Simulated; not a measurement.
# MgO (Fm-3m): H_O, q = +1, part 2 of 2

Wanted: the geometry of H_O at charge +1 in MgO (Fm-3m), and the states that it brings. We take a cell of 54 host atoms with 1 O taken out and 1 H put in.

Plane-wave PAW DFT, r2SCAN; relaxation and single points of a defect supercell at fixed charge in a uniform background.

So far: Starting point; Relaxing the atoms, r2SCAN.

### Step 3. Single point on the relaxed structure

Level of this step: plane-wave PAW DFT, r2SCAN; single point of a charged defect supercell on the structure relaxed with r2SCAN; PAW set soft_1.

The relaxed structure is kept and the sampling changed to a 2×2×2 shifted mesh. This run also reports how far each state near the gap is spread.

The sampling is now a 2×2×2 shifted mesh.

qp1.point/input.yaml reads:

```yaml
crystal:
  checkpoint: "../qp1.relax.run"
  host: checkpoint
total_charge: 1
basis:
  ecutwfc: 500
  xc_grid: 2
hamiltonian:
  xc: r2scan
  pseudopotentials: { kind: paw, paw: { folder: soft_1 } }
kpoints:
  mp_grid: { grid: [2, 2, 2], shift: [0.5, 0.5, 0.5] }
scf:
  occupations: { method: fermi_dirac, width: 0.01 }
  max_iter: 60
output:
  forces: true
  eigenvalues: true
  charged_corrections:
    epsilon: 3.24
    static_epsilon: 10.37
    defect_position: [0.5, 0.5, 0.5]
  eigenstates: { localisation: true }
  populations: true
  band_densities: [{ bands: [v1, v1] }, { bands: [c1, c1] }]
  write_density: true
  write_potential: true
  volumetric_format: npy
  elf: true
checkpoint:
  read: "../qp1.relax.run"
  write: "../qp1.point.run"
  compress: false
  write_wavefunctions: false
  write_every: 100000
```

Run with:

```bash
> dft run input.yaml --threads 4 --pin off --max-ram 7536MiB --backend cpu --events-out ev --progress --plain --runs-dir out
```

Numbers of over 12 decimals in the logs are rounded to 6 here.

Log:

```text
[...]
crystal.checkpoint: the structure is that of <dir>, a `relax` run, at its step 4: its result, under r2scan at a charge of 1 e; 54 atoms read, 0 with a starting moment; crystal.structure_sha256 for this input is
[...]
Crystal: 54 atoms, lattice volume = 502.776 Å³
Basis set: ecut = 500 eV, 12675 PW (Γ), exchange–correlation on 144×144×144 points (8 copies of the dense FFT grid, shifted against one another)
Bands: 267, of which v1, the nominal top of the filled ones, is band 213 counted from 1 (212 counted from 0)
Symmetry: 1 space group operations
[...]
k-points: 4 of 8 (time reversal used)
[...]
SCF iter   7: F=-66909.844298 eV  HF=-66909.844298 eV  |F-HF|=4.71e-9  |Δ(HF+E_count)|=   2.78e-9  Δρ=1.66e-6  dr2=1.04e-8  dr2_τ=1.01e-9  ethr=2.35e-11  ⟨swp⟩=10.2  Hψ=6102  notcnv=0
SCF 1 converged in 7 iterations: F = -66909.844298 eV  dr2 = 1.04e-8
[...]
SCF converged after 7 iterations
Free energy (F): -66909.844298 eV
[...]
Internal energy: -66909.844298 eV  (E = F + TS)
E sigma→0 (E₀):  -66909.844298 eV
Fermi energy:    10.637900 eV
[...]
--- Forces (eV/Å), atoms counted from 1 ---
  atom   1  Mg    -0.00114061     0.00040783    -0.00032300
  atom   2  O      0.00177734     0.00129460     0.00060538
  [... 19 atoms left out ...]
  atom  22  O      0.00304306    -0.00176420     0.00221103
  [... 3 atoms left out ...]
  atom  26  O      0.00278220     0.00292726    -0.00145936
  [... 1 atom left out ...]
  atom  28  H      0.00046515     0.00058748     0.00020033
  atom  29  Mg     0.01597751     0.01675064     0.00949057
  [... 3 atoms left out ...]
  atom  33  Mg     0.01522630     0.00871877     0.01629063
  [... 1 atom left out ...]
  atom  35  Mg    -0.00794298    -0.01437043    -0.01599433
  [... 8 atoms left out ...]
  atom  44  O      0.01113138     0.00035905    -0.01022814
  atom  45  Mg     0.00924132     0.01589310     0.01645193
  [... 1 atom left out ...]
  atom  47  Mg    -0.01512414    -0.00910751    -0.01654191
  [... 3 atoms left out ...]
  atom  51  Mg    -0.01587140    -0.01587903    -0.00768152
  [... 3 atoms left out ...]
  max |Σ_I F_I| component: 1.21e-2 eV/Å
--- Charged-cell corrections in eV (Makov–Payne, q = +1.000 e, ε = 3.240 of the electrons, 10.370 with the ions) ---
[...]
E_corr1          = +0.807157  (monopole, q²α_M/2εL)
  F Makov-Payne    = n/a  (the rows are of the electrons' constant alone; dft place-levels tells what screens the charge)
[...]
--- Band table (eV) ---
[...]
[... further k-points left out ...]
--- Löwdin populations: 54 sites ---
  site symbol       q [e]
     0     Mg      8.4282
     1      O      7.4191
  [... 19 atoms left out ...]
    21      O      7.4170
  [... 3 atoms left out ...]
    25      O      7.4170
  [... 1 atom left out ...]
    27      H      1.6763
    28     Mg      8.4438
  [... 3 atoms left out ...]
    32     Mg      8.4438
  [... 1 atom left out ...]
    34     Mg      8.4438
  [... 8 atoms left out ...]
    43      O      7.4167
    44     Mg      8.4438
  [... 1 atom left out ...]
    46     Mg      8.4438
  [... 3 atoms left out ...]
    50     Mg      8.4438
  [... 3 atoms left out ...]
  spilling = 0.008526 (of n_electrons = 426.000000)
--- Band densities, each state counted as filled ---
  window                                       electrons  max residual (eV)  cut levels
  bands: [v1, v1]                               2.000000             2.8e-9           1
  bands: [c1, c1]                               2.000000             1.6e-4           0
```

It took 60 s on 4 threads of Arm Neoverse V1, shared host; peak memory 3.3 GiB.

Under r2SCAN at a 2×2×2 shifted mesh the largest force component on this structure is 0.02 eV/Å.

From eigenstates.tsv, first k-point; energies on the run's zero. The participation number counts the atoms that a state is spread over, of 54; bands count from 0.

```tsv
spin	band	energy (eV)	occupation	participation	largest share on	share
both	207	7.052	2.00	22.0	O2	0.08
both	208	7.173	2.00	31.0	O54	0.05
both	209	7.207	2.00	27.9	O54	0.06
both	210	7.207	2.00	27.9	O2	0.06
both	211	7.483	2.00	27.2	O52	0.05
both	212	7.483	2.00	27.2	O20	0.05
both	213	13.786	0.00	50.5	H28	0.05
both	214	14.812	0.00	16.2	H28	0.20
both	215	14.970	0.00	9.3	H28	0.27
both	216	14.970	0.00	9.3	H28	0.27
both	217	16.011	0.00	49.0	H28	0.06
```

Under r2SCAN at the first k-point of a 2×2×2 shifted mesh, the highest filled state is spread over 27 of 54 atoms, and the lowest empty one, 6.30 eV above it, is spread over 51 of 54 atoms.

Valence electrons by atom (Löwdin), nearest atoms first, with the excess over far atoms of the same element, which can also hold differences between inequivalent host sites (the log counts sites from 0):

```tsv
atom	distance from the centre (Å)	electrons	excess
H28	0.00	1.676	-
Mg45	2.20	8.444	0.009
Mg33	2.20	8.444	0.010
Mg29	2.20	8.444	0.009
Mg51	2.20	8.444	0.010
Mg47	2.20	8.444	0.009
Mg35	2.20	8.444	0.010
O26	2.94	7.417	-0.005
```

Smooth density of the highest filled band in the ac plane at fractional y = 0.500, through the centre, with atoms of O and H within 0.45 Å of it.

Ten steps, logarithmic in the rise over the least value, from '_' (0.00 × 1e-2 Å⁻³) to '@' (8.08 × 1e-2 Å⁻³), each cell a mean:
```
__........________......__________..::--::________
__::====--..______::----::________::==++++--..____
__::++####==::____::++##++::..____::==##%%**--..__
__::++%%@@##==..__..==##%%##==::__..--**@@@@**--..
__..--**%%%%++::____::==**%%**--..__..==##@@%%++::
____..--++**++--..____..::++++==..____..==****++--
______..::----::..________::--::..______..--==--::
__________........__________....____________......
__..::::..________________________..::::..________
__::==++--..______________________..--++==::______
__::++####--______________________..--**##++..____
____--**%%++::______________________..==%%##--..__
____..==%%##==..______________________..**%%**--__
______::++**++::______________________..--****==..
________::----::..______________________..------..
__________......____________________..______....__
..::--::..________..::..__________..::::..________
..--++++==..______::====::________::--++==--..____
..==**%%##==::____::++##**--::____..==**##**==..__
__::++%%@@##==..__..==##%%##++::__..--**@@@@**--__
__..--**@@%%**--____..==**##**--..__..==##%%##==..
____..--++##**--..______..==++--..____::==++++==..
______..::====--..________..::::..______..::--::..
__________......__________________________________
```
Columns run along a (8.9 Å), rows up along c (8.9 Å). Atoms in or near the plane, at fractional coordinates: O at (0.17, 0.17), O at (0.17, 0.50), O at (0.17, 0.83), O at (0.50, 0.17), H at (0.50, 0.50), O at (0.50, 0.83), O at (0.83, 0.17), O at (0.83, 0.50), O at (0.83, 0.83).

Smooth density of the lowest empty band in the ac plane at fractional y = 0.500, through the centre, with atoms of O and H within 0.45 Å of it.

Ten even steps from '_' (0.000 Å⁻³) to '@' (0.061 Å⁻³), each cell a mean:
```
....__________________________________________....
..______________________________________________..
______..::____________::::______________::..______
______--%%++__________==**--____________--==..____
______::%%##..________..====..__________..--::____
________..::____......____..______________________
______________..::--::..__________________________
____________..::======--....______________________
____________::--++**++==::....____________________
____________..--==++++==--......__________________
______--==____..--====--::........____..::..______
______--##--____::::::::::::::::::..__..**++..____
______..==--____........::--------::____==++..____
__________________......::--==++==--..____....____
____________________....::--++**++==::..__________
______________________....--==++++==::..__________
__________________________..--==--::..____________
____________________________..::::..______________
______....____________..--..____..____::**--______
______--==..__________::****..________::@@**..____
______..==::____________--==::__________----..____
..________________________________________________
....____________________________________________..
......________________________________________....
```
Columns run along a (8.9 Å), rows up along c (8.9 Å). Atoms in or near the plane, at fractional coordinates: O at (0.17, 0.17), O at (0.17, 0.50), O at (0.17, 0.83), O at (0.50, 0.17), H at (0.50, 0.50), O at (0.50, 0.83), O at (0.83, 0.17), O at (0.83, 0.50), O at (0.83, 0.83).

Valence density in the ac plane at fractional y = 0.500, through the centre, with atoms of O and H within 0.45 Å of it. It is the smooth field of the valence electrons, not physical close to the nuclei.

Ten even steps from '_' (0.1 e/Å³) to '@' (7.3 e/Å³), each cell a mean:
```
__________________________________________________
____....______________....____________....________
____::====..________..====::________..--++--..____
____::**@@++..______..++@@##::________--%%%%--____
______--##**::________::**##--________..++##==..__
________::--..__________::--::__________..::::..__
__________________________________________________
__________________________________________________
__________________________________________________
____......____________________________....________
____::++++..________________________..--++--..____
____..**@@++..__________....__________--@@%%--____
______--##**::__________....__________..++##==..__
________::--..__________________________..::::..__
__________________________________________________
__________________________________________________
__________________________________________________
____......__________......____________....________
____::++==..________..==++--________..--**--..____
____::##@@++..______..++@@##::________--@@%%--____
______--##**::________::**##--________..++##==..__
________::::..__________..::::__________..::::..__
__________________________________________________
__________________________________________________
```
Columns run along a (8.9 Å), rows up along c (8.9 Å). Atoms in or near the plane, at fractional coordinates: O at (0.17, 0.17), O at (0.17, 0.50), O at (0.17, 0.83), O at (0.50, 0.17), H at (0.50, 0.50), O at (0.50, 0.83), O at (0.83, 0.17), O at (0.83, 0.50), O at (0.83, 0.83).

From the caveats of place-levels on the r2SCAN run of this state at a 2×2×2 shifted mesh, each cut to its opening words:

- charge +1: it parts from the run at its places by a charge that spreads by about 1.9 Å along one vector (1.3 Å or more is wide), by its potential at epsilon 3.24, taken [...]
- charge +1: its alignment with the host at atomic sites is doubtful: the cell is too small to show whether the defect's potential has decayed: take a larger one

### Step 4. Summary of results

| Quantity | Value |
| --- | --- |
| charge | +1 |
| total moment | none, the run has no spin polarisation |
| energy gained in the first finished relaxation of this state as set up | 1.54 eV, from the randomly displaced start |
| largest displacement from the ideal sites | 0.10 Å |
| neighbours of H28 | Mg 2.20, Mg 2.20, Mg 2.20, Mg 2.20, Mg 2.20, Mg 2.20 Å |
| move of H28 off its site | 0.00 Å |
| highest filled state at the first k-point | spread over 27 of 54 atoms |
| lowest empty state at the first k-point | 6.30 eV above it, spread over 51 of 54 atoms |

**Reading.** At charge +1 the cell relaxes by 1.54 eV from its start (a figure that depends in part on that start) in its first finished relaxation; after the last one (r2SCAN) atoms stand up to 0.10 Å from the ideal sites; at the first k-point the highest filled state is spread over 27 of 54 atoms and the lowest empty one lies 6.30 eV above it. place-levels (r2SCAN) holds charge +1 at 0 μB, and puts (+2/+1) at 0.00 eV (with band filling) and (+1/0) at 5.86 eV above the valence top, with a gap of 5.68 eV. The energy fell by 1.540 eV from the randomly displaced start; against the sites as typed, Mg45 ends farthest off, by 0.10 Å, once the mean shift is taken out. Against a neutral run at the same places, place-levels reads the difference in charge as wide (1.92 Å where it is widest against the cell, wide from 1.26 Å); the carrier so read can be that of either run. Keep in mind: the images are only 8.9 Å apart; r2SCAN makes the gap too small and tends to spread out bound carriers.

[Logs are printed without paths, hosts, clocks, repeated set-up lines and the standing remarks that a program may print on its own settings, such as how far it seeks lower states.]

[Hosts, paths, dates, database ids (printed as entryN), source tags and the programs' standing remarks are cut or masked in the printed files.]

[A defect's name tells the site on which it was built; relaxed atoms can leave that site.]

[For some hosts the program warned that the k-mesh of the response run may be too coarse for force constants and the static dielectric constant; such warnings are not shown here.]
